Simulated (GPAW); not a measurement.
# Optical response of ZrSi2

Aim: the dielectric function of ZrSi2, and the optical constants that follow from it. The cell comes from an older database entry, whose edges can differ from later determinations, mostly by under a per cent.

Program: GPAW 26.7.0. Level of theory: DFT, PBE, plane-wave PAW (GPAW data sets), scalar-relativistic, RPA, optical limit. Results are calculated unless marked as measured.

The database entry behind the starting cell differs from later determinations by our own check (a about 0.3 % long), so it need not match the best structure at ambient conditions.

### Step 1. Starting point

The structure is orthorhombic, space group Cmcm (No. 63). The conventional cell has a = 3.706 Å, b = 14.735 Å, c = 3.672 Å, α = 90.00°, β = 90.00°, γ = 90.00°. Zr has 10 Si at 2.72 to 2.97 Å nearest. Nearest to Si lie 4 Si at 2.61 Å and 4 Zr at 2.81 to 2.83 Å. Si has 2 Si at 2.40 Å and 6 Zr at 2.72 to 2.97 Å nearest. Farther neighbours are not listed.

Coordinates:

```
Zr Si
1.0
     1.85300   -7.36750    0.00000
     1.85300    7.36750    0.00000
     0.00000    0.00000    3.67200
Zr Si
2 4
Cartesian
  1.8530 5.8144 0.9180
  1.8530 -5.8144 2.7540
  1.8530 -3.6896 0.9180
  1.8530 3.6896 2.7540
  1.8530 0.7692 0.9180
  1.8530 -0.7692 2.7540
```

### Step 2. Coarser mesh, 6×6×6

The spectrum is a sum over the zone, so the mesh is the first thing to converge.

This step: DFT, PBE, plane-wave PAW (GPAW data sets), scalar-relativistic, bands at fixed density (GPAW 26.7.0).

File nscf.py:

```python
from ase.dft.bandgap import bandgap
from gpaw import GPAW, FermiDirac

calc = GPAW('gs.gpw').fixed_density(kpts={'size': (6, 6, 6), 'gamma': True}, nbands=60, convergence={'bands': 54},
                                    occupations=FermiDirac(0.05), txt='nscf.txt')
print('gap (eV)', bandgap(calc, output=None)[0])
print('direct gap (eV)', bandgap(calc, direct=True, output=None)[0])
print('top band over the Fermi level (eV)', min(calc.get_eigenvalues(kpt=k)[53] for k in range(len(calc.get_ibz_k_points()))) - calc.get_fermi_level())
calc.write('full.gpw', mode='all')
```

On the command line:

```
$ OMP_NUM_THREADS=1 python nscf.py
```

Numbers of over 12 decimals in the logs are rounded to 6 here.

The program printed:

```text
Diagonalizing LCAO Hamiltonian
Converting LCAO to pw mode
convergence criteria:
- Maximum integral of absolute [eigenst]ate change: 4e-08 eV^2 / valence electron
maximum number of iterations: 150

SCF iterations
|iter     |      energy | eigst |  dens |
|iter:   1||             | +2.66 |       |
|iter:   2||             | +1.74 |       |
|iter:   3||             | +0.92 |       |
|iter:   4||             | +0.10 |       |
|iter:   5||             | -0.76 |       |
|iter:   6||             | -1.60 |       |
|iter:   7||             | -2.43 |       |
|iter:   8||             | -3.28 |       |
|iter:   9||             | -4.09 |       |
|iter:  10||             | -4.91 |       |
|iter:  11||             | -5.67 |       |
|iter:  12||             | -6.42 |       |
|iter:  13||             | -7.09 |       |
|iter:  14||             | -7.55c|       |
SCF steps: 14
  __  _  _
 | _ |_)|_||  |
 |__||  | ||/\| - 26.7.0

Versions:
  Python: 3.12.14
  ASE:    3.29.0
  Numpy:  2.5.5
  Scipy:  1.18.1
  Libxc:  7.0.0

Input parameters:
  mode=PW(ecut=500.0),
  convergence={'bands': 54},
  gpts=array([40, 40, 20]),
  kpts=MonkhorstPack(size=(6, 6, 6), gamma=True),
  maxiter=150,
  nbands=60,
  occupations=Occupations(name='fermi-dirac', width=0.05, fixmagmom=False),
  parallel={},
  xc=XC(name='PBE')

--- standard output ---
gap (eV) 0.0
direct gap (eV) 0.0
top band over the Fermi level (eV) 16.434063
```

Wall time 4.6 min (1 thread of Arm Neoverse V2, shared host); peak memory 0.42 GiB.

### Step 3. Dielectric function on the coarser mesh, 6×6×6

Transitions between filled and empty bands, summed over the zone, give the optical response, so mesh, band count and broadening shape it.

This step: DFT, PBE, plane-wave PAW (GPAW data sets), scalar-relativistic, RPA, optical limit (GPAW 26.7.0).

File df.py:

```python
from gpaw.response.df import DielectricFunction

df = DielectricFunction('full.gpw', frequencies={'type': 'nonlinear', 'domega0': 0.03, 'omega2': 8},
                        ecut=50,
                        eta=0.1,
                        nbands=54,
                        rate=0.2,
                        txt='df.txt')
for direction in ['x']:
    df.get_dielectric_function(xc='RPA', direction=direction, filename=f'df_{direction}.csv')
```

On the command line:

```
$ OMP_NUM_THREADS=1 python df.py
```

The program printed:

```text
Using integrator: PointIntegrator
NonLinearFrequencyDescriptor(from 0.000 to 67.765 eV, 502 points)
Nonperiodic BCs:  [False False False]
Using integrator: PointIntegrator
NonLinearFrequencyDescriptor(from 0.000 to 67.765 eV, 502 points)
Nonperiodic BCs:  [False False False]
Using integrator: PointIntegrator

Calculating chi0 body with:
    Ground state adapter containing:
    Number of spins: 1
    Number of kpoints: 216
    Number of irreducible kpoints: 68
    Number of completely occupied states: 18
    Number of partially occupied states: 22

    Linear response parametrization:
    q_c: [0.0, 0.0, 0.0]
    Number of frequency points: 502
    Planewave cutoff: 50.0
    Number of bands: 54
    Number of planewaves: 75
    Broadening (eta): 0.1

Integrating chi0 body.

Symmetries of q_c:
    Direct symmetries (Uq -> q): 4
    Indirect symmetries (TUq -> q): 0
In total 4 allowed symmetries.

68 groups of equivalent kpoints. 68.518519% reduction.

Integral kind: spectral function

Calculating chi0 optical extensions with:
    Ground state adapter containing:
    Number of spins: 1
    Number of kpoints: 216
    Number of irreducible kpoints: 68
    Number of completely occupied states: 18
    Number of partially occupied states: 22

    Linear response parametrization:
    Number of frequency points: 502
    Planewave cutoff: 50.0
    Number of bands: 54
    Number of planewaves: 75
    Broadening (eta): 0.1
Integrating chi0 head and wings.

Symmetries of q_c:
    Direct symmetries (Uq -> q): 4
    Indirect symmetries (TUq -> q): 0
In total 4 allowed symmetries.

68 groups of equivalent kpoints. 68.518519% reduction.

Integral kind: spectral function wings

Calculating drude chi0 with:
    Number of frequency points:502
    Plasma frequency decay rate: 0.2 eV

    Ground state adapter containing:
    Number of spins: 1
    Number of kpoints: 216
    Number of irreducible kpoints: 68
    Number of completely occupied states: 18
    Number of partially occupied states: 22

Symmetries of q_c:
    Direct symmetries (Uq -> q): 4
    Indirect symmetries (TUq -> q): 0
In total 4 allowed symmetries.

68 groups of equivalent kpoints. 68.518519% reduction.

Integral kind: intraband
Plasma frequency:
[[2.48-0.j 0.  +0.j 0.  -0.j]
 [0.  +0.j 2.11-0.j 0.  -0.j]
 [0.  -0.j 0.  -0.j 5.17-0.j]]
```

Wall time 61 s (1 thread); peak memory 0.4 GiB.

Some rows of df_x.csv (energy; Re and Im without local fields; Re and Im with them):

```text
0.000000, 399.600371, -0.000000, 397.075076, -0.000000
0.460735, 5.574370, 123.224555, 5.529542, 123.780320
0.943989, -12.196048, 51.747360, -12.436621, 52.232591
1.451455, -1.592281, 22.487731, -1.932557, 22.123839
1.984998, -5.003714, 31.936804, -4.104763, 31.950543
2.546682, 2.949031, 17.572089, 3.069161, 17.577139
3.138794, 2.581385, 20.403627, 2.696886, 20.438343
3.763875, -0.298618, 14.455291, -0.471514, 14.478914
4.424758, -1.161828, 16.215054, -1.182377, 16.446102
5.124608, -8.615000, 16.295957, -8.939798, 16.256370
5.866977, -5.285745, 9.248089, -5.480917, 8.993174
6.655862, -6.576449, 8.958684, -6.460492, 8.737465
7.495775, -5.708796, 4.504415, -5.747362, 4.300794
8.391833, -4.329141, 3.226471, -4.257043, 3.028605
9.349861, -3.796774, 1.993488, -3.745448, 1.958010
10.376517, -2.808599, 1.364450, -2.738266, 1.394445
11.479449, -2.153533, 0.831652, -2.057130, 0.896616
12.667487, -1.416749, 0.542873, -1.375200, 0.655934
13.950874, -0.929894, 0.362632, -0.941236, 0.440849
15.341572, -0.560401, 0.209358, -0.629188, 0.290881
```

The Im ε, E ∥ x has structure finer than the step of the table below, so its rows give means over 0.5 eV, whole bins alone (the curve runs from 0.619 to 16.3 eV). Peaks (eV: height): 1.31: 32.6, 1.95: 35.4, 2.98: 20.7, 4.98: 18.7.

Sum at mesh points, not converged in k. Table of Im ε, E ∥ x by photon energy; means over each step:

photon energy (eV), Im ε, E ∥ x and a bar:
```
      1.0       46.3 ##############################
      1.5       24.7 ################
      2.0       25.9 #################
      2.5       18.1 ############
      3.0       20.4 #############
      3.5       18.4 ############
      4.0       15.3 ##########
      4.5       16.5 ###########
      5.0       16.9 ###########
      5.5       10.2 ######
      6.0        8.6 #####
      6.5        8.7 ######
      7.0        6.1 ####
      7.5        4.3 ###
      8.0        3.7 ##
      8.5        3.0 ##
      9.0        2.7 ##
      9.5        1.9 #
     10.0        1.7 #
     10.5        1.3 #
     11.0        1.1 #
     11.5        0.9 
     12.0        0.7 
     12.5        0.7 
     13.0        0.7 
     13.5        0.5 
     14.0        0.4 
     14.5        0.4 
     15.0        0.3 
     15.5        0.3 
     16.0        0.3
```

Values under 1 per cm are given as 1; sum at mesh points, not converged in k. Absorption coefficient, E ∥ x against photon energy:

| photon energy (eV) | absorption coefficient, E ∥ x (1/cm) |
| --- | --- |
| 1.010 | 5.7e5 |
| 1.486 | 4.7e5 |
| 1.985 | 8.6e5 |
| 2.508 | 7.1e5 |
| 3.018 | 9.1e5 |
| 3.510 | 1.1e6 |
| 3.980 | 1.2e6 |
| 4.516 | 1.3e6 |
| 4.981 | 1.8e6 |
| 5.515 | 1.7e6 |
| 6.021 | 1.8e6 |
| 6.494 | 1.8e6 |
| 6.985 | 2.0e6 |
| 7.496 | 1.9e6 |
| 8.026 | 1.9e6 |
| 8.516 | 1.8e6 |
| 9.023 | 1.9e6 |
| 9.483 | 1.8e6 |
| 10.026 | 1.8e6 |
| 10.519 | 1.8e6 |
| 11.029 | 1.7e6 |
| 11.479 | 1.7e6 |
| 12.023 | 1.6e6 |
| 12.504 | 1.6e6 |
| 13.000 | 1.5e6 |
| 13.512 | 1.5e6 |
| 14.040 | 1.4e6 |
| 14.493 | 1.4e6 |
| 14.960 | 1.3e6 |
| 15.536 | 1.2e6 |
| 16.031 | 1.1e6 |

Sum at mesh points, not converged in k. The loss function −Im 1/ε at q → 0, E ∥ x by energy loss; read off at these points:

| energy loss (eV) | loss function −Im 1/ε at q → 0, E ∥ x |
| --- | --- |
| 1.0 | 0.0197 |
| 1.5 | 0.0485 |
| 2.0 | 0.0327 |
| 2.5 | 0.0531 |
| 3.0 | 0.0474 |
| 3.5 | 0.0516 |
| 4.0 | 0.0625 |
| 4.5 | 0.0630 |
| 5.0 | 0.0493 |
| 5.5 | 0.0671 |
| 6.0 | 0.0781 |
| 6.5 | 0.0827 |
| 7.0 | 0.0679 |
| 7.5 | 0.0836 |
| 8.0 | 0.0964 |
| 8.5 | 0.116 |
| 9.0 | 0.119 |
| 9.5 | 0.125 |
| 10.0 | 0.141 |
| 10.5 | 0.146 |
| 11.0 | 0.167 |
| 11.5 | 0.178 |
| 12.0 | 0.198 |
| 12.5 | 0.259 |
| 13.0 | 0.331 |
| 13.5 | 0.302 |
| 14.0 | 0.418 |
| 14.5 | 0.473 |
| 15.0 | 0.592 |
| 15.5 | 0.636 |
| 16.0 | 0.955 |

The Im ε, E ∥ x has structure finer than the step of the table below, so its rows give means over 0.5 eV, whole bins alone (the curve runs from 0.619 to 16.3 eV). Peaks (eV: height): without local fields 1.31: 33.2, 1.91: 35.9; with local fields 1.31: 32.6, 1.95: 35.4, 2.98: 20.7, 4.98: 18.7.

Sum at mesh points, not converged in k. Im ε, E ∥ x against photon energy; means over each step:

| photon energy (eV) | without local fields | with local fields |
| --- | --- | --- |
| 1.0 | 46.2 | 46.3 |
| 1.5 | 25.2 | 24.7 |
| 2.0 | 26.2 | 25.9 |
| 2.5 | 18.1 | 18.1 |
| 3.0 | 20.4 | 20.4 |
| 3.5 | 18.3 | 18.4 |
| 4.0 | 15.3 | 15.3 |
| 4.5 | 16.3 | 16.5 |
| 5.0 | 16.9 | 16.9 |
| 5.5 | 10.3 | 10.2 |
| 6.0 | 8.73 | 8.55 |
| 6.5 | 9.02 | 8.73 |
| 7.0 | 6.16 | 6.07 |
| 7.5 | 4.49 | 4.32 |
| 8.0 | 3.78 | 3.67 |
| 8.5 | 3.13 | 2.96 |
| 9.0 | 2.73 | 2.72 |
| 9.5 | 1.97 | 1.92 |
| 10.0 | 1.65 | 1.66 |
| 10.5 | 1.28 | 1.31 |
| 11.0 | 1.05 | 1.07 |
| 11.5 | 0.829 | 0.886 |
| 12.0 | 0.653 | 0.719 |
| 12.5 | 0.576 | 0.662 |
| 13.0 | 0.547 | 0.652 |
| 13.5 | 0.365 | 0.482 |
| 14.0 | 0.341 | 0.434 |
| 14.5 | 0.288 | 0.381 |
| 15.0 | 0.234 | 0.339 |
| 15.5 | 0.198 | 0.265 |
| 16.0 | 0.165 | 0.254 |

The reflectivity at normal incidence, E ∥ x has structure finer than the step of the table below, so its rows give means over 0.5 eV, whole bins alone (the curve runs from 0.619 to 16.3 eV). Peaks (eV: height): 0.78: 75.2, 7.04: 67.4, 8.09: 65.0, 9.35: 68.4, 12.02: 69.6, 13.69: 68.6, 15.54: 66.8.

Sum at mesh points, not converged in k. Reflectivity at normal incidence, E ∥ x against photon energy; means over each step:

photon energy (eV), reflectivity at normal incidence, E ∥ x (%) and a bar from the least value:
```
      1.0       68.9 ##############################
      1.5       55.1 #########
      2.0       56.8 ############
      2.5       48.9 
      3.0       51.3 ####
      3.5       53.3 #######
      4.0       49.0 
      4.5       51.4 ####
      5.0       59.1 ###############
      5.5       60.7 ##################
      6.0       57.3 #############
      6.5       56.2 ###########
      7.0       65.1 ########################
      7.5       64.7 ########################
      8.0       63.1 #####################
      8.5       62.6 #####################
      9.0       63.1 #####################
      9.5       66.4 ##########################
     10.0       65.9 ##########################
     10.5       67.4 ############################
     11.0       67.4 ############################
     11.5       68.3 #############################
     12.0       68.4 #############################
     12.5       65.5 #########################
     13.0       62.8 #####################
     13.5       67.6 ############################
     14.0       64.8 ########################
     14.5       64.6 ########################
     15.0       63.6 ######################
     15.5       65.4 #########################
     16.0       60.7 ##################
```

Optical constants at common wavelengths, from n + ik = √ε:

| wavelength (nm) | n | k | R (%) | 1/α |
| --- | --- | --- | --- | --- |
| 1550 | 5.33 | 6.705 | 74.9 | 18 nm |
| 1064 | 3.50 | 3.953 | 61.0 | 21 nm |
| 532 | 3.27 | 2.824 | 50.1 | 15 nm |
| 405 | 3.43 | 2.940 | 51.5 | 11 nm |
| 365 | 3.15 | 3.174 | 53.8 | 9.2 nm |
| 308 | 2.68 | 2.875 | 50.8 | 8.5 nm |
| 193 | 1.68 | 2.671 | 53.1 | 5.8 nm |

In reflection the computed colour is faintly red: x = 0.331, y = 0.333, luminous reflectivity 53 %.

### Step 4. Results

What this shows: At this level (PBE, RPA) ZrSi2 is a metal. The mesh is too coarse to trust the carriers' weight, the reflectivity or the colour to better than tens of per cent. In reflection the computed colour is faintly red: x = 0.331, y = 0.333, luminous reflectivity 53 %. The carriers' damping of 0.2 eV is typed, not computed; it shapes the response at the lowest energies. The curves end at 16 eV, about where the summed bands run out. In this version of GPAW the matrix elements of the optical limit are incomplete, which can lower ε − 1 by up to a tenth where first-row anions or d states rule, and shift it by more in d metals. GPAW's carrier term has the form −ωp²/(ω + i·rate)², which damps like twice the rate and fails at low energy, so the curves leave the lowest energies out. The sum runs over mesh points 0.29 Å⁻¹ apart with no interpolation, so peaks are partly noise of the mesh, and the Drude plasma energy, a sum over the Fermi surface, isn't converged.

[Machine, clock and banner lines and Python warnings are left out of the logs.]

[Logs are printed without paths, hosts, clocks, repeated set-up lines and the standing remarks that a program may print on its own settings, such as how far it seeks lower states.]

[Hosts, paths, dates, database ids (printed as entryN), source tags and the programs' standing remarks are cut or masked in the printed files.]
